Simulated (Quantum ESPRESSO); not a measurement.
# CsBr (Pm-3m): phonons by level of theory

Wanted: the same phonon run on CsBr (Pm-3m) at several levels.

Method: DFT LDA, scalar-relativistic, plane waves, PseudoDojo norm-conserving pseudopotentials, in Quantum ESPRESSO 7.5.

The database entry behind the starting cell differs from later determinations by our own check (0.1 to 0.3 % short, probably kX units), so it need not match the best structure at ambient conditions.

## 1. Set-up

It takes space group Pm-3m (No. 221, cubic). Conventional cell: a = 4.286 Å, b = 4.286 Å, c = 4.286 Å, α = 90.00°, β = 90.00°, γ = 90.00°. Nearest to Cs lie 8 Br at 3.71 Å. Nearest to Br lie 8 Cs at 3.71 Å. Farther neighbours and most contacts between anions are not listed.

## 2. A probe with smearing

A cheap run with smearing and empty bands tells whether the crystal has a gap, which decides between fixed occupations and smearing later on.

probe.in reads:

```
&control
   calculation = 'scf'
   prefix = 'x'
   outdir = './tmp'
   pseudo_dir = './pseudo'
   tprnfor = .true.
   tstress = .true.
   verbosity = 'high'
/
&system
   ibrav = 1
   celldm(1) = 8.09936617
   nat = 2
   ntyp = 2
   ecutwfc = 48.0
   occupations = 'smearing'
   smearing = 'gaussian'
   degauss = 0.01
/
&electrons
   conv_thr = 1.0d-07
   mixing_beta = 0.7
   electron_maxstep = 100
/
ATOMIC_SPECIES
 Cs    132.9055  Cs.upf
 Br     79.9040  Br.upf
ATOMIC_POSITIONS crystal
 Cs     0.000000000   0.000000000   0.000000000
 Br     0.500000000   0.500000000   0.500000000
K_POINTS automatic
 4 4 4 0 0 0
```

Launch:

```console
OMP_NUM_THREADS=1 mpirun -n 4 pw.x -nk 4 -in probe.in > probe.out
```

What it wrote:

```text
[banners, grids, parts of the stress and lines that vanish by symmetry left out]
Program PWSCF v.7.5
     bravais-lattice index     =            1
     lattice parameter (alat)  =       8.0994  a.u.
[...]
kinetic-energy cutoff     =      48.0000  Ry
     charge density cutoff     =     192.0000  Ry
     scf convergence threshold =      1.0E-07
[...]
Exchange-correlation= SLA  PW   NOGX NOGC
                           (   1   4   0   0   0   0   0)
[...]
48 Sym. Ops., with inversion, found
[...]
(     0          1          0      )
                  (     0          0          1      )
[...]
(  0.0000000  1.0000000  0.0000000 )
                  (  0.0000000  0.0000000  1.0000000 )
[...]
(     0         -1          0      )
                  (     0          0          1      )
[...]
(  0.0000000 -1.0000000  0.0000000 )
[...]
(     0          0          1      )
                  (     1          0          0      )
[...]
( -1.0000000  0.0000000  0.0000000 )
                  (  0.0000000  1.0000000  0.0000000 )
[...]
number of k points=    10  Gaussian smearing, width (Ry)=  0.0100
[...]
End of self-consistent calculation
[...]
the Fermi energy is     5.3803 ev
!    total energy              =     -78.70800627 Ry
[...]
convergence has been achieved in   6 iterations
[...]
atom    1 type  1   force =     0.00000000    0.00000000    0.00000000
     atom    2 type  2   force =     0.00000000    0.00000000    0.00000000
[...]
Total force =     0.000000     Total SCF correction =     0.000000
[...]
total   stress  (Ry/bohr**3)                   (kbar)     P=      -16.99
[...]
XML data file, charge density, pseudopotentials, collected wavefunctions

   JOB DONE.
```

Elapsed: 4.1 s, on 4 MPI ranks of Intel Xeon at 2.70GHz, shared host.

This step gave:

```
volume per atom   : 39.37 Å³
pressure          : -1.699 GPa
gap on the k-mesh : 4.132 eV
```

A gap of 4.1 eV opens on this mesh, so the crystal is taken as an insulator; the start stands at -1.7 GPa.

## 3. Relaxation

The relaxation runs at a cutoff a fifth above that of the response, since stress converges more slowly with the basis than frequencies do. Forces and stress are brought to rest with tight thresholds.

relax.in reads:

```
&control
   calculation = 'vc-relax'
   prefix = 'x'
   outdir = './tmp'
   pseudo_dir = './pseudo'
   tprnfor = .true.
   tstress = .true.
   forc_conv_thr = 2.0d-05
   etot_conv_thr = 1.0d-07
   nstep = 40
/
&system
   ibrav = 1
   celldm(1) = 8.09936617
   nat = 2
   ntyp = 2
   ecutwfc = 58
   occupations = 'fixed'
   nbnd = 10
/
&electrons
   conv_thr = 1.0d-11
   mixing_beta = 0.7
   electron_maxstep = 100
/
&ions
/
&cell
   press_conv_thr = 0.2
/
ATOMIC_SPECIES
 Cs    132.9055  Cs.upf
 Br     79.9040  Br.upf
ATOMIC_POSITIONS crystal
 Cs     0.000000000   0.000000000   0.000000000
 Br     0.500000000   0.500000000   0.500000000
K_POINTS automatic
 6 6 6 0 0 0
```

Launch:

```console
OMP_NUM_THREADS=1 mpirun -n 4 pw.x -nk 4 -in relax.in > relax.out
```

What it wrote:

```text
[banners, grids, parts of the stress and lines that vanish by symmetry left out]
[banner, memory and clock lines left out]
Program PWSCF v.7.5

[...]
kinetic-energy cutoff     =      58.0000  Ry
     charge density cutoff     =     232.0000  Ry
     scf convergence threshold =      1.0E-11
[...]
energy convergence thresh.=      1.0E-07
     force convergence thresh. =      2.0E-05
     press convergence thresh. =      2.0E-01
     Exchange-correlation= SLA  PW   NOGX NOGC
                           (   1   4   0   0   0   0   0)
[...]
48 Sym. Ops., with inversion, found
[...]
number of k points=    20
[...]
End of self-consistent calculation
[...]
highest occupied, lowest unoccupied level (ev):     2.8331    6.9671
!    total energy              =     -78.70814634 Ry
[...]
convergence has been achieved in  10 iterations
[...]
atom    1 type  1   force =     0.00000000    0.00000000    0.00000000
     atom    2 type  2   force =     0.00000000    0.00000000    0.00000000
     Total force =     0.000000     Total SCF correction =     0.000000
[...]
total   stress  (Ry/bohr**3)                   (kbar)     P=      -16.97
[...]
number of bfgs steps    =   0
[...]
CELL_PARAMETERS (alat=  8.09936617)
[...]
ATOMIC_POSITIONS (crystal)
Cs               0.0000000000        0.0000000000        0.0000000000
Br               0.5000000000        0.5000000000        0.5000000000
[...]
New effective cutoffs (rho, wfc):  233.04   58.33
[...]
End of self-consistent calculation
[...]
highest occupied, lowest unoccupied level (ev):     2.9087    7.0748
!    total energy              =     -78.70865913 Ry
[...]
convergence has been achieved in   7 iterations
[...]
atom    1 type  1   force =     0.00000000    0.00000000    0.00000000
     atom    2 type  2   force =     0.00000000    0.00000000    0.00000000
     Total force =     0.000000     Total SCF correction =     0.000000
[...]
total   stress  (Ry/bohr**3)                   (kbar)     P=      -15.94
[...]
number of bfgs steps    =   1
[...]
WARNING: bfgs curvature condition failed, Theta= 0.857
[...]
CELL_PARAMETERS (alat=  8.09936617)
[...]
ATOMIC_POSITIONS (crystal)
Cs               0.0000000000        0.0000000000        0.0000000000
Br               0.5000000000        0.5000000000        0.5000000000
[...]
New effective cutoffs (rho, wfc):  235.07   58.84
[...]
End of self-consistent calculation
[...]
highest occupied, lowest unoccupied level (ev):     3.0242    7.2394
!    total energy              =     -78.70936056 Ry
[...]
convergence has been achieved in   9 iterations
[...]
atom    1 type  1   force =     0.00000000    0.00000000    0.00000000
     atom    2 type  2   force =     0.00000000    0.00000000    0.00000000
     Total force =     0.000000     Total SCF correction =     0.000000
[...]
total   stress  (Ry/bohr**3)                   (kbar)     P=      -14.27
[...]
number of bfgs steps    =   2
[...]
CELL_PARAMETERS (alat=  8.09936617)
[...]
ATOMIC_POSITIONS (crystal)
[...]
New effective cutoffs (rho, wfc):  238.18   59.61
[...]
End of self-consistent calculation
[...]
atom    2 type  2   force =     0.00000000    0.00000000    0.00000000
     Total force =     0.000000     Total SCF correction =     0.000000
[...]
total   stress  (Ry/bohr**3)                   (kbar)     P=       -6.69
[...]
number of bfgs steps    =   4
[...]
CELL_PARAMETERS (alat=  8.09936617)
[...]
ATOMIC_POSITIONS (crystal)
[...]
New effective cutoffs (rho, wfc):  249.48   62.44
[...]
highest occupied, lowest unoccupied level (ev):     3.8732    8.3942
!    total energy              =     -78.71156871 Ry
[...]
convergence has been achieved in  11 iterations
[...]
atom    1 type  1   force =     0.00000000    0.00000000    0.00000000
     atom    2 type  2   force =     0.00000000    0.00000000    0.00000000
     Total force =     0.000000     Total SCF correction =     0.000000
[...]
total   stress  (Ry/bohr**3)                   (kbar)     P=        1.13
[...]
number of bfgs steps    =   5
[...]
CELL_PARAMETERS (alat=  8.09936617)
[...]
ATOMIC_POSITIONS (crystal)
[...]
New effective cutoffs (rho, wfc):  248.55   62.21
[...]
highest occupied, lowest unoccupied level (ev):     3.8163    8.3484
!    total energy              =     -78.71157817 Ry
[...]
convergence has been achieved in   8 iterations
[...]
atom    1 type  1   force =     0.00000000    0.00000000    0.00000000
     atom    2 type  2   force =     0.00000000    0.00000000    0.00000000
     Total force =     0.000000     Total SCF correction =     0.000000
[...]
total   stress  (Ry/bohr**3)                   (kbar)     P=       -0.08
[...]
number of bfgs steps    =   6
[...]
CELL_PARAMETERS (alat=  8.09936617)
[...]
ATOMIC_POSITIONS (crystal)
[...]
New effective cutoffs (rho, wfc):  248.61   62.22
[...]
End of self-consistent calculation
[...]
highest occupied, lowest unoccupied level (ev):     3.8203    8.3515
!    total energy              =     -78.71157822 Ry
[...]
convergence has been achieved in   6 iterations
[...]
atom    1 type  1   force =     0.00000000    0.00000000    0.00000000
     atom    2 type  2   force =     0.00000000    0.00000000    0.00000000
     Total force =     0.000000     Total SCF correction =     0.000000
[...]
total   stress  (Ry/bohr**3)                   (kbar)     P=       -0.00
[...]
bfgs converged in   8 scf cycles and   7 bfgs steps
[...]
End of BFGS Geometry Optimization
     Final enthalpy           =     -78.7115782249 Ry
     File ./tmp/x.bfgs deleted, as requested
[...]
CELL_PARAMETERS (alat=  8.09936617)
[...]
ATOMIC_POSITIONS (crystal)
Cs               0.0000000000        0.0000000000        0.0000000000
Br               0.5000000000        0.5000000000        0.5000000000
[...]
Final scf calculation at the relaxed structure.
[...]
kinetic-energy cutoff     =      58.0000  Ry
     charge density cutoff     =     232.0000  Ry
     scf convergence threshold =      1.0E-13
[...]
press convergence thresh. =      2.0E-01
     Exchange-correlation= SLA  PW   NOGX NOGC
                           (   1   4   0   0   0   0   0)
[...]
48 Sym. Ops., with inversion, found
[...]
number of k points=    20
[...]
c_bands:  1 eigenvalues not converged
     c_bands:  2 eigenvalues not converged
     c_bands:  2 eigenvalues not converged
[...]
End of self-consistent calculation
[...]
highest occupied, lowest unoccupied level (ev):     3.8203    8.3515
!    total energy              =     -78.71157259 Ry
[...]
convergence has been achieved in  11 iterations
[...]
atom    1 type  1   force =     0.00000000    0.00000000    0.00000000
     atom    2 type  2   force =     0.00000000    0.00000000    0.00000000
     Total force =     0.000000     Total SCF correction =     0.000000
[...]
total   stress  (Ry/bohr**3)                   (kbar)     P=        0.01
[...]
XML data file, charge density, pseudopotentials, collected wavefunctions
```

Wall time 55 s (4 MPI ranks).

Relaxation path:

```tsv
step	energy less that of the first step (eV)	largest force (eV/Å)	pressure (GPa)	volume (Å³)
1	0.0000	0.0000	-1.70	78.73
2	-0.0070	0.0000	-1.59	78.05
3	-0.0165	0.0000	-1.43	77.04
4	-0.0286	0.0000	-1.15	75.54
5	-0.0413	0.0000	-0.67	73.33
6	-0.0466	0.0000	0.11	70.46
7	-0.0467	0.0000	-0.01	70.86
8	-0.0467	0.0000	0.00	70.84
9	-0.0466	0.0000	0.00	70.84
```

```tsv
conventional cell, symmetrised	before	after	change
a (Å)	4.286	4.138	-3.5 %
b (Å)	4.286	4.138	-3.5 %
c (Å)	4.286	4.138	-3.5 %
volume (Å³/atom)	39.37	35.42	-10.0 %
```

Final coordinates:

```xyz
2
Lattice="4.1376 0.0000 0.0000 0.0000 4.1376 0.0000 0.0000 0.0000 4.1376" Properties=species:S:1:pos:R:3 pbc="T T T"
Cs    0.0000    0.0000    0.0000
Br    2.0688    2.0688    2.0688
```

The last row of the table of steps is pw.x's closing run on a basis chosen anew for the final cell, so its energy can jump.

This step gave:

- volume per atom: 35.42 Å³
- pressure: 0.001 GPa
- gap on the k-mesh: 4.531 eV

The volume changes by -10.0 % from the cell with which this run began.

## 4. Ground state

The response is built on this ground state, so it is converged far tighter than an energy would need. With a gap, occupations are fixed, which also allows the response to an electric field.

scf.in reads:

```
&control
   calculation = 'scf'
   prefix = 'x'
   outdir = './tmp'
   pseudo_dir = './pseudo'
   tprnfor = .true.
   tstress = .true.
/
&system
   ibrav = 1
   celldm(1) = 7.81897563
   nat = 2
   ntyp = 2
   ecutwfc = 48.0
   occupations = 'fixed'
   nbnd = 10
/
&electrons
   conv_thr = 1.0d-12
   mixing_beta = 0.7
   electron_maxstep = 100
/
ATOMIC_SPECIES
 Cs    132.9055  Cs.upf
 Br     79.9040  Br.upf
ATOMIC_POSITIONS crystal
 Cs     0.000000000   0.000000000   0.000000000
 Br     0.500000000   0.500000000   0.500000000
K_POINTS automatic
 6 6 6 0 0 0
```

Launch:

```console
OMP_NUM_THREADS=1 mpirun -n 4 pw.x -nk 4 -in scf.in > scf.out
```

What it wrote:

```text
[banners, grids, parts of the stress and lines that vanish by symmetry left out]
[banner, memory and clock lines left out]
Program PWSCF v.7.5

[...]
kinetic-energy cutoff     =      48.0000  Ry
     charge density cutoff     =     192.0000  Ry
     scf convergence threshold =      1.0E-12
[...]
Exchange-correlation= SLA  PW   NOGX NOGC
                           (   1   4   0   0   0   0   0)
[...]
48 Sym. Ops., with inversion, found
[...]
number of k points=    20
[...]
c_bands:  1 eigenvalues not converged
     c_bands:  1 eigenvalues not converged
[...]
End of self-consistent calculation
[...]
highest occupied, lowest unoccupied level (ev):     3.8205    8.3515
!    total energy              =     -78.71153276 Ry
[...]
convergence has been achieved in  11 iterations
[...]
atom    1 type  1   force =     0.00000000    0.00000000    0.00000000
     atom    2 type  2   force =     0.00000000    0.00000000    0.00000000
     Total force =     0.000000     Total SCF correction =     0.000000
[...]
total   stress  (Ry/bohr**3)                   (kbar)     P=       -0.08
[...]
XML data file, charge density, pseudopotentials, collected wavefunctions
```

Elapsed: 7.1 s, on 4 MPI ranks.

Numbers from this step:

* pressure: -0.008 GPa

The cell stands at -0.008 GPa, close enough for phonons.

(Part 1 of 4 ends here.)

[Host names and launcher messages were left out of these logs when they were recorded.]

[Logs are printed without paths, hosts, clocks, repeated set-up lines and the standing remarks that a program may print on its own settings, such as how far it seeks lower states.]

[Hosts, paths, dates, database ids (printed as entryN), source tags and the programs' standing remarks are cut or masked in the printed files.]
